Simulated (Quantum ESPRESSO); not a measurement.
# Li2O (Fm-3m): zone-centre phonons

Which modes does Li2O (Fm-3m) have at the zone centre?

Main program and level: Quantum ESPRESSO 7.5; DFT LDA, scalar-relativistic, plane waves, JTH PAW pseudopotentials.

**What experiment says.**

For Li2O, antifluorite (reference compound, spectrum in the supplementary information), “Metastable Cation-Disordered Niobium Tungsten Oxides as Li-ion Battery Anode Materials” (2023, arxiv:2306.08735) gives, by Raman spectroscopy: Raman mode (T2g) about 520 cm⁻¹ [reference compound quoted in passing for comparison; spectrum shown only in the …].

## 1. Starting point

It takes space group Fm-3m (No. 225, cubic). The conventional cell has a = 4.610 Å, b = 4.610 Å, c = 4.610 Å, α = 90.00°, β = 90.00°, γ = 90.00°. Li has 4 O at 2.00 Å nearest. Nearest to O lie 8 Li at 2.00 Å. Farther neighbours and most contacts between anions are not listed.

Coordinates:

```cif
data_structure
_symmetry_space_group_name_H-M 'P 1'
_symmetry_Int_Tables_number 1
_cell_length_a 3.2598
_cell_length_b 3.2598
_cell_length_c 3.2598
_cell_angle_alpha 60.000
_cell_angle_beta 60.000
_cell_angle_gamma 60.000
_cell_volume 24.49
loop_
_atom_site_label
_atom_site_type_symbol
_atom_site_fract_x
_atom_site_fract_y
_atom_site_fract_z
_atom_site_occupancy
Li1 Li 0.75000 0.75000 0.75000 1
Li2 Li 0.25000 0.25000 0.25000 1
O3 O 0.00000 0.00000 0.00000 1
```

## 2. A probe with smearing

A cheap run with smearing and empty bands tells whether the crystal has a gap, which decides between fixed occupations and smearing later on.

The input, probe.in:

```
&control
   calculation = 'scf'
   prefix = 'x'
   outdir = './tmp'
   pseudo_dir = './pseudo'
   tprnfor = .true.
   tstress = .true.
   verbosity = 'high'
/
&system
   ibrav = 0
   nat = 3
   ntyp = 2
   ecutwfc = 60.0
   ecutrho = 480.0
   occupations = 'smearing'
   smearing = 'gaussian'
   degauss = 0.01
/
&electrons
   conv_thr = 1.0d-07
   mixing_beta = 0.7
   electron_maxstep = 100
/
ATOMIC_SPECIES
 Li      6.9400  Li.upf
 O      15.9990  O.upf
CELL_PARAMETERS angstrom
    -2.305000000    0.000000000    2.305000000
     0.000000000    2.305000000    2.305000000
    -2.305000000    2.305000000    0.000000000
ATOMIC_POSITIONS crystal
 Li     0.750000000   0.750000000   0.750000000
 Li     0.250000000   0.250000000   0.250000000
 O      0.000000000   0.000000000   0.000000000
K_POINTS automatic
 6 6 6 0 0 0
```

Started as:

```bash
$ OMP_NUM_THREADS=1 mpirun -n 4 pw.x -nk 4 -in probe.in > probe.out
```

The log of the run:

```text
[banners, grids, parts of the stress and lines that vanish by symmetry left out]
Program PWSCF v.7.5
     file Li.upf: wavefunction(s)  1S 2S 0S 2P 0P renormalized
     file O.upf: wavefunction(s)  0S 2P 0P renormalized
[...]
kinetic-energy cutoff     =      60.0000  Ry
     charge density cutoff     =     480.0000  Ry
     scf convergence threshold =      1.0E-07
[...]
Exchange-correlation= SLA PW NOGX NOGC
                           (   1   4   0   0   0   0   0)
[...]
48 Sym. Ops., with inversion, found
[...]
(     0          1          0      )
                  (     0          0          1      )
[...]
(  0.0000000  1.0000000  0.0000000 )
                  ( -0.0000000 -0.0000000  1.0000000 )
[...]
(     1          0         -1      )
                  (     0          0         -1      )
[...]
(     0          1         -1      )
                  (     0          1          0      )
[...]
( -1.0000000  0.0000000  0.0000000 )
                  (  0.0000000  1.0000000 -0.0000000 )
[...]
number of k points=    16  Gaussian smearing, width (Ry)=  0.0100
[...]
End of self-consistent calculation
[...]
the Fermi energy is     3.7684 ev
!    total energy              =     -70.65787478 Ry
[...]
convergence has been achieved in   7 iterations
[...]
atom    1 type  1   force =     0.00000000    0.00000000   -0.00000000
     atom    2 type  1   force =     0.00000000   -0.00000000    0.00000000
     atom    3 type  2   force =    -0.00000000   -0.00000000   -0.00000000
[...]
Total force =     0.000000     Total SCF correction =     0.000000
[...]
total   stress  (Ry/bohr**3)                   (kbar)     P=      -57.10
[...]
XML data file, charge density, pseudopotentials, collected wavefunctions

   JOB DONE.
```

Run time: 1.9 s. Hardware: 4 MPI ranks of Arm Neoverse V1, shared host; 7.3 s of CPU time.

Read from the output:

```yaml
volume_per_atom: 8.164 Å³
pressure: -5.71 GPa
gap_on_the_k_mesh: 4.808 eV
```

A gap of 4.8 eV opens on this mesh, so the crystal is taken as an insulator; the start stands at -5.7 GPa.

## 3. Relaxation

The relaxation runs at a cutoff a fifth above that of the response, since stress converges more slowly with the basis than frequencies do. Forces and stress are brought to rest with tight thresholds.

The input, relax.in:

```
&control
   calculation = 'vc-relax'
   prefix = 'x'
   outdir = './tmp'
   pseudo_dir = './pseudo'
   tprnfor = .true.
   tstress = .true.
   forc_conv_thr = 2.0d-05
   etot_conv_thr = 1.0d-07
   nstep = 40
/
&system
   ibrav = 0
   nat = 3
   ntyp = 2
   ecutwfc = 72
   ecutrho = 576.0
   occupations = 'fixed'
   nbnd = 8
/
&electrons
   conv_thr = 1.0d-11
   mixing_beta = 0.7
   electron_maxstep = 100
/
&ions
/
&cell
   press_conv_thr = 0.2
/
ATOMIC_SPECIES
 Li      6.9400  Li.upf
 O      15.9990  O.upf
CELL_PARAMETERS angstrom
    -2.305000000    0.000000000    2.305000000
     0.000000000    2.305000000    2.305000000
    -2.305000000    2.305000000    0.000000000
ATOMIC_POSITIONS crystal
 Li     0.750000000   0.750000000   0.750000000
 Li     0.250000000   0.250000000   0.250000000
 O      0.000000000   0.000000000   0.000000000
K_POINTS automatic
 8 8 8 0 0 0
```

Started as:

```bash
$ OMP_NUM_THREADS=1 mpirun -n 4 pw.x -nk 4 -in relax.in > relax.out
```

The log of the run:

```text
[banners, grids, parts of the stress and lines that vanish by symmetry left out]
[banner, memory and clock lines left out]
Program PWSCF v.7.5

[...]
kinetic-energy cutoff     =      72.0000  Ry
     charge density cutoff     =     576.0000  Ry
     scf convergence threshold =      1.0E-11
[...]
energy convergence thresh.=      1.0E-07
     force convergence thresh. =      2.0E-05
     press convergence thresh. =      2.0E-01
     Exchange-correlation= SLA PW NOGX NOGC
                           (   1   4   0   0   0   0   0)
[...]
48 Sym. Ops., with inversion, found
[...]
number of k points=    29
[...]
End of self-consistent calculation
[...]
highest occupied, lowest unoccupied level (ev):     2.5884    7.3967
!    total energy              =     -70.65856827 Ry
[...]
convergence has been achieved in  10 iterations
[...]
atom    1 type  1   force =     0.00000000    0.00000000   -0.00000000
     atom    2 type  1   force =    -0.00000000   -0.00000000    0.00000000
     atom    3 type  2   force =    -0.00000000    0.00000000   -0.00000000
     Total force =     0.000000     Total SCF correction =     0.000000
[...]
total   stress  (Ry/bohr**3)                   (kbar)     P=      -54.52
[...]
number of bfgs steps    =   0
[...]
CELL_PARAMETERS (angstrom)
[...]
ATOMIC_POSITIONS (crystal)
Li               0.7500000000        0.7500000000        0.7500000000
Li               0.2500000000        0.2500000000        0.2500000000
O               -0.0000000000        0.0000000000        0.0000000000
[...]
New effective cutoffs (rho, wfc):  586.67   73.33
[...]
End of self-consistent calculation
[...]
highest occupied, lowest unoccupied level (ev):     2.7836    7.6416
!    total energy              =     -70.65993229 Ry
[...]
convergence has been achieved in   9 iterations
[...]
atom    1 type  1   force =    -0.00000000   -0.00000000   -0.00000000
     atom    2 type  1   force =     0.00000000    0.00000000    0.00000000
     atom    3 type  2   force =     0.00000000    0.00000000    0.00000000
     Total force =     0.000000     Total SCF correction =     0.000000
[...]
total   stress  (Ry/bohr**3)                   (kbar)     P=      -33.14
[...]
number of bfgs steps    =   1
[...]
CELL_PARAMETERS (angstrom)
[...]
ATOMIC_POSITIONS (crystal)
Li               0.7500000000        0.7500000000        0.7500000000
[...]
New effective cutoffs (rho, wfc):  603.24   75.40
[...]
End of self-consistent calculation
[...]
highest occupied, lowest unoccupied level (ev):     3.0879    8.0191
!    total energy              =     -70.66061822 Ry
[...]
convergence has been achieved in  12 iterations
[...]
atom    1 type  1   force =     0.00000000   -0.00000000    0.00000000
     atom    2 type  1   force =    -0.00000000   -0.00000000    0.00000000
     atom    3 type  2   force =     0.00000000    0.00000000   -0.00000000
     Total force =     0.000000     Total SCF correction =     0.000000
[...]
total   stress  (Ry/bohr**3)                   (kbar)     P=        3.73
[...]
number of bfgs steps    =   2
[...]
CELL_PARAMETERS (angstrom)
[...]
ATOMIC_POSITIONS (crystal)
[...]
New effective cutoffs (rho, wfc):  601.57   75.20
[...]
End of self-consistent calculation
[...]
highest occupied, lowest unoccupied level (ev):     3.0570    7.9810
!    total energy              =     -70.66062587 Ry
[...]
convergence has been achieved in  10 iterations
[...]
atom    1 type  1   force =    -0.00000000   -0.00000000    0.00000000
     atom    2 type  1   force =     0.00000000    0.00000000    0.00000000
     atom    3 type  2   force =    -0.00000000   -0.00000000    0.00000000
     Total force =     0.000000     Total SCF correction =     0.000000
[...]
total   stress  (Ry/bohr**3)                   (kbar)     P=       -0.21
[...]
number of bfgs steps    =   3
[...]
CELL_PARAMETERS (angstrom)
[...]
ATOMIC_POSITIONS (crystal)
[...]
New effective cutoffs (rho, wfc):  601.66   75.21
[...]
End of self-consistent calculation
[...]
highest occupied, lowest unoccupied level (ev):     3.0587    7.9831
!    total energy              =     -70.66062589 Ry
[...]
convergence has been achieved in   9 iterations
[...]
atom    1 type  1   force =     0.00000000    0.00000000   -0.00000000
     atom    2 type  1   force =    -0.00000000   -0.00000000    0.00000000
     atom    3 type  2   force =     0.00000000    0.00000000   -0.00000000
     Total force =     0.000000     Total SCF correction =     0.000000
[...]
total   stress  (Ry/bohr**3)                   (kbar)     P=       -0.00
[...]
bfgs converged in   5 scf cycles and   4 bfgs steps
[...]
End of BFGS Geometry Optimization
     Final enthalpy           =     -70.6606258935 Ry
     File ./tmp/x.bfgs deleted, as requested
[...]
CELL_PARAMETERS (angstrom)
[...]
ATOMIC_POSITIONS (crystal)
[...]
Li               0.2500000000        0.2500000000        0.2500000000
O               -0.0000000000        0.0000000000        0.0000000000
[...]
Final scf calculation at the relaxed structure.
[...]
kinetic-energy cutoff     =      72.0000  Ry
     charge density cutoff     =     576.0000  Ry
     scf convergence threshold =      1.0E-13
[...]
press convergence thresh. =      2.0E-01
     Exchange-correlation= SLA PW NOGX NOGC
                           (   1   4   0   0   0   0   0)
[...]
48 Sym. Ops., with inversion, found
[...]
number of k points=    29
[...]
End of self-consistent calculation
[...]
highest occupied, lowest unoccupied level (ev):     3.0586    7.9831
!    total energy              =     -70.66055951 Ry
[...]
convergence has been achieved in  12 iterations
[...]
atom    1 type  1   force =     0.00000000    0.00000000   -0.00000000
     atom    2 type  1   force =    -0.00000000   -0.00000000    0.00000000
     atom    3 type  2   force =     0.00000000    0.00000000   -0.00000000
     Total force =     0.000000     Total SCF correction =     0.000000
[...]
total   stress  (Ry/bohr**3)                   (kbar)     P=       -0.28
[...]
XML data file, charge density, pseudopotentials, collected wavefunctions
```

Run time: 19 s. Hardware: 4 MPI ranks; 74 s of CPU time.

The steps of the relaxation:

```
step  energy less that of the first step (eV)  largest force (eV/Å)  pressure (GPa)  volume (Å³)
   1                                   0.0000                0.0000           -5.45        24.49
   2                                  -0.0186                0.0000           -3.31        23.82
   3                                  -0.0279                0.0000            0.37        22.84
   4                                  -0.0280                0.0000           -0.02        22.94
   5                                  -0.0280                0.0000            0.00        22.93
   6                                  -0.0271                0.0000           -0.03        22.93
```

```
conventional cell, symmetrised  before  after  change
                         a (Å)   4.610  4.510  -2.2 %
                         b (Å)   4.610  4.510  -2.2 %
                         c (Å)   4.610  4.510  -2.2 %
              volume (Å³/atom)    8.16   7.64  -6.4 %
```

Final coordinates:

```cif
data_structure
_symmetry_space_group_name_H-M 'P 1'
_symmetry_Int_Tables_number 1
_cell_length_a 3.1891
_cell_length_b 3.1891
_cell_length_c 3.1891
_cell_angle_alpha 60.000
_cell_angle_beta 60.000
_cell_angle_gamma 60.000
_cell_volume 22.93
loop_
_atom_site_label
_atom_site_type_symbol
_atom_site_fract_x
_atom_site_fract_y
_atom_site_fract_z
_atom_site_occupancy
Li1 Li 0.75000 0.75000 0.75000 1
Li2 Li 0.25000 0.25000 0.25000 1
O3 O 0.00000 0.00000 0.00000 1
```

The last row of the table of steps is pw.x's closing run on a basis chosen anew for the final cell, so its energy can jump.

This step gave:

| Item | Value |
| --- | --- |
| volume per atom | 7.645 Å³ |
| pressure | -0.02800 GPa |
| gap on the k-mesh | 4.925 eV |

The volume changes by -6.4 % from the cell with which this run began.

## 4. Ground state

Perturbation theory inherits every error of the wavefunctions, so the threshold is set near the limit of the arithmetic. With a gap, occupations are fixed, which also allows the response to an electric field.

The input, scf.in:

```
&control
   calculation = 'scf'
   prefix = 'x'
   outdir = './tmp'
   pseudo_dir = './pseudo'
   tprnfor = .true.
   tstress = .true.
/
&system
   ibrav = 0
   nat = 3
   ntyp = 2
   ecutwfc = 60.0
   ecutrho = 480.0
   occupations = 'fixed'
   nbnd = 8
/
&electrons
   conv_thr = 1.0d-12
   mixing_beta = 0.7
   electron_maxstep = 100
/
ATOMIC_SPECIES
 Li      6.9400  Li.upf
 O      15.9990  O.upf
CELL_PARAMETERS angstrom
    -2.255013431    0.000000000    2.255013431
     0.000000000    2.255013431    2.255013431
    -2.255013431    2.255013431    0.000000000
ATOMIC_POSITIONS crystal
 Li     0.750000000   0.750000000   0.750000000
 Li     0.250000000   0.250000000   0.250000000
 O      0.000000000   0.000000000   0.000000000
K_POINTS automatic
 8 8 8 0 0 0
```

Started as:

```bash
$ OMP_NUM_THREADS=1 mpirun -n 4 pw.x -nk 4 -in scf.in > scf.out
```

The log of the run:

```text
[banners, grids, parts of the stress and lines that vanish by symmetry left out]
[banner, memory and clock lines left out]
Program PWSCF v.7.5

[...]
kinetic-energy cutoff     =      60.0000  Ry
     charge density cutoff     =     480.0000  Ry
     scf convergence threshold =      1.0E-12
[...]
Exchange-correlation= SLA PW NOGX NOGC
                           (   1   4   0   0   0   0   0)
[...]
48 Sym. Ops., with inversion, found
[...]
number of k points=    29
[...]
End of self-consistent calculation
[...]
highest occupied, lowest unoccupied level (ev):     3.0587    7.9830
!    total energy              =     -70.65986881 Ry
[...]
convergence has been achieved in  12 iterations
[...]
atom    1 type  1   force =     0.00000000    0.00000000    0.00000000
     atom    2 type  1   force =    -0.00000000   -0.00000000    0.00000000
     atom    3 type  2   force =    -0.00000000    0.00000000    0.00000000
     Total force =     0.000000     Total SCF correction =     0.000000
[...]
total   stress  (Ry/bohr**3)                   (kbar)     P=       -3.42
[...]
XML data file, charge density, pseudopotentials, collected wavefunctions
```

It took 3.2 s on 4 MPI ranks.

Read from the output:

```yaml
pressure: -0.3420 GPa
gap_on_the_k_mesh: 4.924 eV
```

The cell stands at -0.34 GPa, close enough for stiff modes, while soft ones can move.

(Continued in part 2 of 4.)

[Host names and launcher messages were left out of these logs when they were recorded.]

[Logs are printed without paths, hosts, clocks, repeated set-up lines and the standing remarks that a program may print on its own settings, such as how far it seeks lower states.]

[Hosts, paths, dates, database ids (printed as entryN), source tags and the programs' standing remarks are cut or masked in the printed files.]
